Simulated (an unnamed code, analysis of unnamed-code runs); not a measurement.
## Migration in SrAl2S4 (Cccm): V_S hop (3.4 Å), charge +2

Aim: the barrier of one jump in SrAl2S4 (Cccm) at charge +2: V_S hop (3.4 Å). The model is a cell of 56 host atoms with 1 S taken out; S is the atom that moves.

Program: the unnamed code. Level of theory: plane-wave PAW DFT, PBEsol; nudged elastic band between two relaxed defect structures at fixed charge in a uniform background. Results are calculated unless marked as measured.

## Step 1: Set-up

The cell holds 55 atoms: 8 Sr, 16 Al and 31 S. Its edges and angles: a = 14.695 Å, b = 11.978 Å, c = 11.937 Å, α = 75.8°, β = 52.2°, γ = 52.0°. It derives from SrAl2S4 (space group Cccm). Nearest the centre at fractional (0.501, 0.501, 0.749): Al14 at 1.48 Å, Al12 at 1.48 Å, S48 at 1.70 Å, S30 at 3.33 Å, S28 at 3.33 Å, S32 at 3.48 Å, S26 at 3.48 Å, S31 at 3.51 Å. The cell carries charge +2.

The cell's shortest repeat is 11.8 Å.

## Step 2: Relaxation of the start point, charge +2

The ends come first: from an unrelaxed start the top is counted from too high an energy, and the barrier comes out too low. Small random displacements break the symmetry of the ideal sites, so that the defect can distort if it gains by it. The charge of +2 is set by the electron count, and a uniform background keeps the cell neutral.

File qp2.start/input.yaml:

```yaml
crystal:
  lattice:
    - [0.0, 10.36681709, 10.41477452]
    - [5.91708563, 0.0, 10.41477452]
    - [5.91708563, 10.36681709, 0.0]
  atoms:
    - { symbol: Sr, position: [0.375, 0.875, 0.125] }
    - { symbol: Sr, position: [0.375, 0.875, 0.625] }
    - { symbol: Sr, position: [0.875, 0.375, 0.125] }
    - { symbol: Sr, position: [0.875, 0.375, 0.625] }
    - { symbol: Sr, position: [0.125, 0.625, 0.375] }
    - { symbol: Sr, position: [0.125, 0.625, 0.875] }
    - { symbol: Sr, position: [0.625, 0.125, 0.375] }
    - { symbol: Sr, position: [0.625, 0.125, 0.875] }
    - { symbol: Al, position: [0.11860939, 0.88139061, 0.11981368] }
    - { symbol: Al, position: [0.11860939, 0.88139061, 0.61981368] }
    - { symbol: Al, position: [0.61860939, 0.38139061, 0.11981368] }
    - { symbol: Al, position: [0.61860939, 0.38139061, 0.61981368] }
    - { symbol: Al, position: [0.38139061, 0.61860939, 0.38018632] }
    - { symbol: Al, position: [0.38139061, 0.61860939, 0.88018632] }
    - { symbol: Al, position: [0.88139061, 0.11860939, 0.38018632] }
    - { symbol: Al, position: [0.88139061, 0.11860939, 0.88018632] }
    - { symbol: Al, position: [0.36981368, 0.13018632, 0.36860939] }
    - { symbol: Al, position: [0.36981368, 0.13018632, 0.86860939] }
    - { symbol: Al, position: [0.86981368, 0.63018632, 0.36860939] }
    - { symbol: Al, position: [0.86981368, 0.63018632, 0.86860939] }
    - { symbol: Al, position: [0.13018632, 0.36981368, 0.13139061] }
    - { symbol: Al, position: [0.13018632, 0.36981368, 0.63139061] }
    - { symbol: Al, position: [0.63018632, 0.86981368, 0.13139061] }
    - { symbol: Al, position: [0.63018632, 0.86981368, 0.63139061] }
    - { symbol: S, position: [0.32363615, 0.67636385, 0.09106717] }
    - { symbol: S, position: [0.32363615, 0.67636385, 0.59106717] }
    - { symbol: S, position: [0.82363615, 0.17636385, 0.09106717] }
    - { symbol: S, position: [0.82363615, 0.17636385, 0.59106717] }
    - { symbol: S, position: [0.17636385, 0.82363615, 0.40893283] }
    - { symbol: S, position: [0.17636385, 0.82363615, 0.90893283] }
    - { symbol: S, position: [0.67636385, 0.32363615, 0.40893283] }
    - { symbol: S, position: [0.67636385, 0.32363615, 0.90893283] }
    - { symbol: S, position: [0.34106717, 0.15893283, 0.07363615] }
    - { symbol: S, position: [0.34106717, 0.15893283, 0.57363615] }
    - { symbol: S, position: [0.84106717, 0.65893283, 0.07363615] }
    - { symbol: S, position: [0.84106717, 0.65893283, 0.57363615] }
    - { symbol: S, position: [0.15893283, 0.34106717, 0.42636385] }
    - { symbol: S, position: [0.15893283, 0.34106717, 0.92636385] }
    - { symbol: S, position: [0.65893283, 0.84106717, 0.42636385] }
    - { symbol: S, position: [0.65893283, 0.84106717, 0.92636385] }
    - { symbol: S, position: [0.41743096, 0.91743096, 0.33256904] }
    - { symbol: S, position: [0.41743096, 0.91743096, 0.83256904] }
    - { symbol: S, position: [0.91743096, 0.41743096, 0.33256904] }
    - { symbol: S, position: [0.91743096, 0.41743096, 0.83256904] }
    - { symbol: S, position: [0.08256904, 0.08256904, 0.16743096] }
    - { symbol: S, position: [0.08256904, 0.08256904, 0.66743096] }
    - { symbol: S, position: [0.58256904, 0.58256904, 0.16743096] }
    - { symbol: S, position: [0.58256904, 0.58256904, 0.66743096] }
    - { symbol: S, position: [0.08256904, 0.58256904, 0.16743096] }
    - { symbol: S, position: [0.08256904, 0.58256904, 0.66743096] }
    - { symbol: S, position: [0.58256904, 0.08256904, 0.16743096] }
    - { symbol: S, position: [0.58256904, 0.08256904, 0.66743096] }
    - { symbol: S, position: [0.41743096, 0.41743096, 0.33256904] }
    - { symbol: S, position: [0.91743096, 0.91743096, 0.33256904] }
    - { symbol: S, position: [0.91743096, 0.91743096, 0.83256904] }
total_charge: 2
basis:
  ecutwfc: 420
  xc_grid: 2
hamiltonian:
  xc: pbesol
kpoints:
  mp_grid: { grid: [1, 1, 1], shift: [0.25, 0.25, 0.25] }
scf:
  occupations: { method: fixed }
  max_iter: 120
output:
  forces: true
relax:
  f_tol: 0.02
  max_steps: 70
  random_displacement: { amplitude: 0.03, seed: 7103 }
```

Launch:

```console
$ dft run input.yaml --threads 4 --pin off --max-ram 7536MiB --backend cpu --events-out ev --progress --plain --runs-dir out
```

Numbers of over 12 decimals in the logs are rounded to 6 here.

Output:

```text
[... repeated set-up lines and file paths are left out, and long positions are rounded to six places ...]
The last accepted step is kept in <dir> (removed where the run ends without a failure and the disk answers)
Engine: dft, aarch64-unknown-linux-gnu
Pseudopotentials: kind: paw
Pseudopotential: Sr, paw, valence charge 10, recommended cutoff 420 eV (normal), Sr.paw
Pseudopotential: Al, paw, valence charge 3, recommended cutoff 420 eV (normal), Al.paw
Pseudopotential: S, paw, valence charge 6, recommended cutoff 420 eV (normal), S.paw
Functional definition: PBEsol
  exchange = pbesol_x
  correlation = pbesol_c
Crystal: 55 atoms, lattice volume = 1277.713 Å³
Basis set: ecut = 420 eV, 24919 PW (Γ), exchange–correlation on 200×162×160 points (8 copies of the dense FFT grid, shifted against one another)
Bands: 211, of which v1, the nominal top of the filled ones, is band 156 counted from 1 (155 counted from 0)
Symmetry: 1 space group operations
k-points: 1
Non-local potential: Sr, projectors of the file, l = 0: 3, l = 1: 2, l = 2: 2
Non-local potential: Al, projectors of the file, l = 0: 2, l = 1: 2, l = 2: 1
Non-local potential: S, projectors of the file, l = 0: 2, l = 1: 2, l = 2: 2
PAW form: soft (Blöchl's): semilocal exchange-correlation on the pseudo side does not see the compensation charge
PAW frozen core: Sr, regenerated for the run's functional, and the local potential with it (the file was generated under x = pbe(κ = 0.804, μ = 0.219515), c = pbe(β = 0.066725))
PAW frozen core: Al, regenerated for the run's functional, and the local potential with it (the file was generated under x = pbe(κ = 0.804, μ = 0.219515), c = pbe(β = 0.066725))
PAW frozen core: S, regenerated for the run's functional, and the local potential with it (the file was generated under x = pbe(κ = 0.804, μ = 0.219515), c = pbe(β = 0.066725))
PAW one-centre angular grid: Sr, 110 points (default); XC on 64 Gauss nodes
PAW one-centre angular grid: Al, 110 points (default); XC on 64 Gauss nodes
PAW one-centre angular grid: S, 110 points (default); XC on 64 Gauss nodes
Initial density: superposition of atomic densities (neutral atoms scaled as one to the charged cell's electrons: chi_scale 0, normalization atom), corrected by the library's trained network
Initial wavefunctions: pseudopotential atomic-orbital guess
Functional: x = pbesol(κ = 0.804, μ = 0.123457), c = pbesol(β = 0.046)
SCF iter   1: F=—  HF=-63852.656815 eV  |F-HF|=—  |Δ(HF+E_count)|=         —  Δρ=8.07e-3  dr2=5.40e0  ethr=1.77e-3  ⟨swp⟩=6.0  Hψ=749  notcnv=0  defer=53
preconditioner: auto → Resta (q_TF=auto, 2.157 Å⁻¹)  ε∞=3.4  [insulator: Δε(μ)=1.728 eV  Ē_g=11.548 eV  n_scr=192 (ndim 8)  ℏωp=17.9 eV  f_vac=0.037  ε∞_Penn≈3.4]
SCF iter   2: F=—  HF=-63851.318469 eV  |F-HF|=—  |Δ(HF+E_count)|=    1.34e0  Δρ=4.56e-3  dr2=1.16e0  ethr=1.73e-3  ⟨swp⟩=3.0  Hψ=237  notcnv=0  defer=52
SCF iter   3: F=—  HF=-63850.976870 eV  |F-HF|=—  |Δ(HF+E_count)|=   3.42e-1  Δρ=1.87e-3  dr2=1.51e-1  ethr=3.72e-4  ⟨swp⟩=4.0  Hψ=318  notcnv=0  defer=42
automatic band count: iteration 3 solves 200 bands in place of 211: the levels show a gap, and the empty bands left out lie too high to hold charge; the band table lists the bands solved (type scf.n_extra_bands for more)
SCF iter   4: F=—  HF=-63850.991278 eV  |F-HF|=—  |Δ(HF+E_count)|=   1.44e-2  Δρ=1.40e-3  dr2=1.37e-1  ethr=4.82e-5  ⟨swp⟩=5.0  Hψ=382  notcnv=0  defer=53
automatic band count: iteration 4 solves 211 bands in place of 200: the levels no longer show a gap clear of their residuals, so the SCF keeps every band
SCF iter   5: F=—  HF=-63850.973689 eV  |F-HF|=—  |Δ(HF+E_count)|=   1.76e-2  Δρ=7.18e-4  dr2=3.98e-2  ethr=4.40e-5  ⟨swp⟩=3.0  Hψ=223  notcnv=0  defer=53
SCF iter   6: F=—  HF=-63850.968828 eV  |F-HF|=—  |Δ(HF+E_count)|=   4.86e-3  Δρ=1.65e-4  dr2=1.09e-3  ethr=1.28e-5  ⟨swp⟩=3.0  Hψ=257  notcnv=0  defer=53
SCF iter   7: F=—  HF=-63850.970022 eV  |F-HF|=—  |Δ(HF+E_count)|=   1.19e-3  Δρ=7.54e-5  dr2=2.56e-4  ethr=3.50e-7  ⟨swp⟩=2.0  Hψ=361  notcnv=0  defer=53
SCF iter   8: F=—  HF=-63850.970078 eV  |F-HF|=—  |Δ(HF+E_count)|=   5.64e-5  Δρ=2.73e-5  dr2=2.61e-5  ethr=8.20e-8  ⟨swp⟩=2.0  Hψ=284  notcnv=0  defer=53
SCF iter   9: F=-63850.970098 eV  HF=-63850.970097 eV  |F-HF|=1.33e-6  |Δ(HF+E_count)|=   1.83e-5  Δρ=1.14e-5  dr2=6.66e-6  ethr=3.21e-9  ⟨swp⟩=4.0  Hψ=675  notcnv=0
SCF 1 converged in 9 iterations: F = -63850.970098 eV  dr2 = 6.66e-6
  greatest PAW one-centre occupation: 0.986 electrons in one spin orbital (limit 2), on the Sr atom at site 7 (counted from 0), in its partial waves of l = 0
relax step   1: F+E_penalty+E_count = -63850.97009788 eV  Δ(F+E_penalty+E_count) = +0.000e0 eV  max|allowed force component| = 1.729e0 eV/Å  Δτ_max = 0.0000 Å  (9 SCF iters, dr2 threshold 1.00e-5 eV, accepted)
[... the SCF cycles and remarks between the steps are left out from here to the last step ...]
relax step   2: F+E_penalty+E_count = -63852.07588810 eV  Δ(F+E_penalty+E_count) = -1.106e0 eV  max|allowed force component| = 1.039e0 eV/Å  Δτ_max = 0.1906 Å  (6 SCF iters, dr2 threshold 1.00e-4 eV, accepted)
relax step   3: F+E_penalty+E_count = -63852.52476970 eV  Δ(F+E_penalty+E_count) = -4.489e-1 eV  max|allowed force component| = 5.358e-1 eV/Å  Δτ_max = 0.1948 Å  (6 SCF iters, dr2 threshold 6.75e-5 eV, accepted)
relax step   4: F+E_penalty+E_count = -63852.70576619 eV  Δ(F+E_penalty+E_count) = -1.810e-1 eV  max|allowed force component| = 3.112e-1 eV/Å  Δτ_max = 0.1949 Å  (6 SCF iters, dr2 threshold 7.63e-5 eV, accepted)
relax step   5: F+E_penalty+E_count = -63852.84814737 eV  Δ(F+E_penalty+E_count) = -1.424e-1 eV  max|allowed force component| = 2.338e-1 eV/Å  Δτ_max = 0.1935 Å  (6 SCF iters, dr2 threshold 2.57e-5 eV, accepted)
relax step   6: F+E_penalty+E_count = -63852.97889463 eV  Δ(F+E_penalty+E_count) = -1.307e-1 eV  max|allowed force component| = 2.218e-1 eV/Å  Δτ_max = 0.1921 Å  (6 SCF iters, dr2 threshold 1.84e-5 eV, accepted)
relax step   7: F+E_penalty+E_count = -63853.06806855 eV  Δ(F+E_penalty+E_count) = -8.917e-2 eV  max|allowed force component| = 1.593e-1 eV/Å  Δτ_max = 0.1934 Å  (6 SCF iters, dr2 threshold 2.78e-5 eV, accepted)
relax step   8: F+E_penalty+E_count = -63853.07256133 eV  Δ(F+E_penalty+E_count) = -4.493e-3 eV  max|allowed force component| = 7.755e-2 eV/Å  Δτ_max = 0.0383 Å  (5 SCF iters, dr2 threshold 1.31e-5 eV, accepted)
relax step   9: F+E_penalty+E_count = -63853.07812551 eV  Δ(F+E_penalty+E_count) = -5.564e-3 eV  max|allowed force component| = 7.131e-2 eV/Å  Δτ_max = 0.0224 Å  (5 SCF iters, dr2 threshold 1.43e-6 eV, accepted)
relax step  10: F+E_penalty+E_count = -63853.07947819 eV  Δ(F+E_penalty+E_count) = -1.353e-3 eV  max|allowed force component| = 2.692e-2 eV/Å  Δτ_max = 0.0077 Å  (4 SCF iters, dr2 threshold 1.21e-6 eV, accepted)
SCF iter   1: F=—  HF=-63853.078691 eV  |F-HF|=—  |Δ(HF+E_count)|=         —  Δρ=1.04e-4  dr2=2.29e-4  ethr=5.07e-7  ⟨swp⟩=3.0  Hψ=344  notcnv=0  defer=42
automatic band count: iteration 1 solves 200 bands in place of 211: the levels show a gap, and the empty bands left out lie too high to hold charge; the band table lists the bands solved (type scf.n_extra_bands for more)
SCF iter   2: F=—  HF=-63853.078668 eV  |F-HF|=—  |Δ(HF+E_count)|=   2.26e-5  Δρ=5.34e-5  dr2=4.94e-5  ethr=7.33e-8  ⟨swp⟩=2.0  Hψ=349  notcnv=0  defer=42
SCF iter   3: F=—  HF=-63853.079666 eV  |F-HF|=—  |Δ(HF+E_count)|=   9.98e-4  Δρ=1.12e-5  dr2=1.95e-6  ethr=1.58e-8  ⟨swp⟩=2.0  Hψ=310  notcnv=0  defer=37
SCF iter   4: F=—  HF=-63853.079665 eV  |F-HF|=—  |Δ(HF+E_count)|=   2.13e-7  Δρ=2.92e-6  dr2=1.59e-7  ethr=6.25e-10  ⟨swp⟩=2.0  Hψ=307  notcnv=0  defer=37
SCF iter   5: F=-63853.079665 eV  HF=-63853.079665 eV  |F-HF|=4.69e-9  |Δ(HF+E_count)|=   2.25e-8  Δρ=8.61e-7  dr2=1.60e-8  ethr=3.21e-11  ⟨swp⟩=4.0  Hψ=607  notcnv=0
SCF 11 converged in 5 iterations: F = -63853.079665 eV  dr2 = 1.60e-8
relax step  11: F+E_penalty+E_count = -63853.07966541 eV  Δ(F+E_penalty+E_count) = -1.872e-4 eV  max|allowed force component| = 6.968e-3 eV/Å  Δτ_max = 0.0037 Å  (5 SCF iters, accepted)
SCF converged after 5 iterations
Free energy (F): -63853.079665 eV
Harris-Foulkes:  -63853.079665 eV  (|F-HF|=4.69e-9)
Internal energy: -63853.079665 eV  (E = F + TS)
E sigma→0 (E₀):  -63853.079665 eV
Fermi energy:    4.262229 eV
--- Per-component energies (eV) ---
  E_band       = -1036.714129
  E_kinetic    = 5655.678679
  E_local      = -10784.657114  (includes V_loc(G=0)·N_el)
  E_nonlocal   = 2670.630185
  E_hartree    = 3220.592732
  E_xc         = -4987.998244
  E_vxc        = -4473.118041  (∫ρ·V_xc dr)
  E_paw        = -46542.336023  (= ΣΔE_a)
  E_vpaw       = -546.434388  (= ΣTr[D̂ρ^β])
  E_aug_tail   = -0.000002  (compensation charges beyond the density's cutoff)
  E_ewald      = -13088.291312
  E_core_change = 3.301432  (= ΣΔE_core)
  E_smearing   = -0.000000  (= −TS)
  E_closure    = -0.000000  (closes the sum)
  E_deformation_potential = 24.214091  (in the stress; not in F)
  Σ components = -63853.079665   (vs F -63853.079665, Δ=0.00e0)
--- Forces (eV/Å), atoms counted from 1 ---
  atom   1  Sr    -0.00001034    -0.00194949    -0.00126566
  atom   2  Sr    -0.00056046     0.00038606     0.00162634
  [... 9 atoms left out ...]
  atom  12  Al     0.00120014    -0.00219843    -0.00104992
  [... 1 atom left out ...]
  atom  14  Al    -0.00291733     0.00239938     0.00054459
  [... 10 atoms left out ...]
  atom  25  S     -0.00440469    -0.00238699     0.00271538
  atom  26  S      0.00113246     0.00053934    -0.00063419
  [... 1 atom left out ...]
  atom  28  S     -0.00225214    -0.00203136    -0.00057043
  [... 1 atom left out ...]
  atom  30  S      0.00296648     0.00177611    -0.00084960
  atom  31  S      0.00374561     0.00195615     0.00299543
  atom  32  S     -0.00068650    -0.00107716     0.00093151
  [... 15 atoms left out ...]
  atom  48  S     -0.00021875     0.00011921     0.00165419
  [... 7 atoms left out ...]
  max |Σ_I F_I| component: 1.16e-5 eV/Å
--- Relaxed structure (11 steps of the walk, 11 accepted, 0 SCFs on fresh bases) ---
  F+E_penalty+E_count = -63853.07966541 eV   max|allowed force component| = 6.968e-3 eV/Å
  atoms:
    - { symbol: Sr, position: [0.367618, 0.875973, 0.140671] }
    - { symbol: Sr, position: [0.372051, 0.881875, 0.610129] }
    [... 9 atoms left out ...]
    - { symbol: Al, position: [0.710887, 0.388541, 0.525897] }
    [... 1 atom left out ...]
    - { symbol: Al, position: [0.388765, 0.710381, 0.874775] }
    [... 10 atoms left out ...]
    - { symbol: S, position: [0.323547, 0.680059, 0.093388] }
    - { symbol: S, position: [0.322815, 0.671822, 0.595712] }
    [... 1 atom left out ...]
    - { symbol: S, position: [0.827985, 0.180773, 0.585005] }
    [... 1 atom left out ...]
    - { symbol: S, position: [0.181070, 0.827556, 0.906113] }
    - { symbol: S, position: [0.680871, 0.323086, 0.402648] }
    - { symbol: S, position: [0.672577, 0.322157, 0.909418] }
    [... 15 atoms left out ...]
    - { symbol: S, position: [0.594968, 0.594695, 0.655225] }
    [... 7 atoms left out ...]
```

Elapsed: 94 s, on 4 threads of Arm Neoverse V1, shared host; peak memory 1.6 GiB; 6 min of CPU time.

Step by step:

| step | energy less that of the first step (eV) | largest force component (eV/Å) |
| --- | --- | --- |
| 1 | 0.0000 | 1.7290 |
| 2 | -1.1058 | 1.0392 |
| 3 | -1.5547 | 0.5358 |
| 4 | -1.7357 | 0.3112 |
| 5 | -1.8780 | 0.2338 |
| 6 | -2.0088 | 0.2218 |
| 7 | -2.0980 | 0.1593 |
| 8 | -2.1025 | 0.0776 |
| 9 | -2.1080 | 0.0713 |
| 10 | -2.1094 | 0.0269 |
| 11 | -2.1096 | 0.0070 |

The atoms that moved most (Å, from the sites as typed, ahead of the random displacement, the mean shift of all atoms taken out):

| atom | dx | dy | dz | length |
| --- | --- | --- | --- | --- |
| Al12 | -0.511 | -0.019 | 1.031 | 1.151 |
| Al14 | 0.513 | 0.018 | 1.028 | 1.150 |
| S48 | 0.002 | 0.000 | 0.251 | 0.251 |
| Sr2 | -0.045 | -0.187 | 0.037 | 0.196 |
| Sr4 | 0.045 | 0.185 | 0.037 | 0.194 |
| Sr8 | -0.122 | 0.076 | -0.055 | 0.154 |
| Sr6 | 0.122 | -0.074 | -0.054 | 0.153 |
| Sr3 | -0.102 | -0.086 | -0.070 | 0.150 |

Neighbours of S48 at the end:

| atom | distance (Å) |
| --- | --- |
| Al14 | 2.201 |
| Al12 | 2.201 |
| Sr2 | 3.197 |
| Sr4 | 3.197 |
| S42 | 3.201 |
| S43 | 3.203 |
| Al24 | 3.510 |
| Al19 | 3.515 |

Read from the output:

```yaml
free_energy: -63853.0797 eV
r_m_s_move_of_the_farther_half_of_the_atoms: 0.05104 Å
largest_move_from_the_ideal_geometry_of_this_structure_a_common_shift_of_the_far_atoms_taken_out: 1.197 Å
```

The relaxation gained 2.110 eV and ended with a largest force component of 0.0070 eV/Å.

[end of part 1 of 5]

[Logs are printed without paths, hosts, clocks, repeated set-up lines and the standing remarks that a program may print on its own settings, such as how far it seeks lower states.]

[Hosts, paths, dates, database ids (printed as entryN), source tags and the programs' standing remarks are cut or masked in the printed files.]
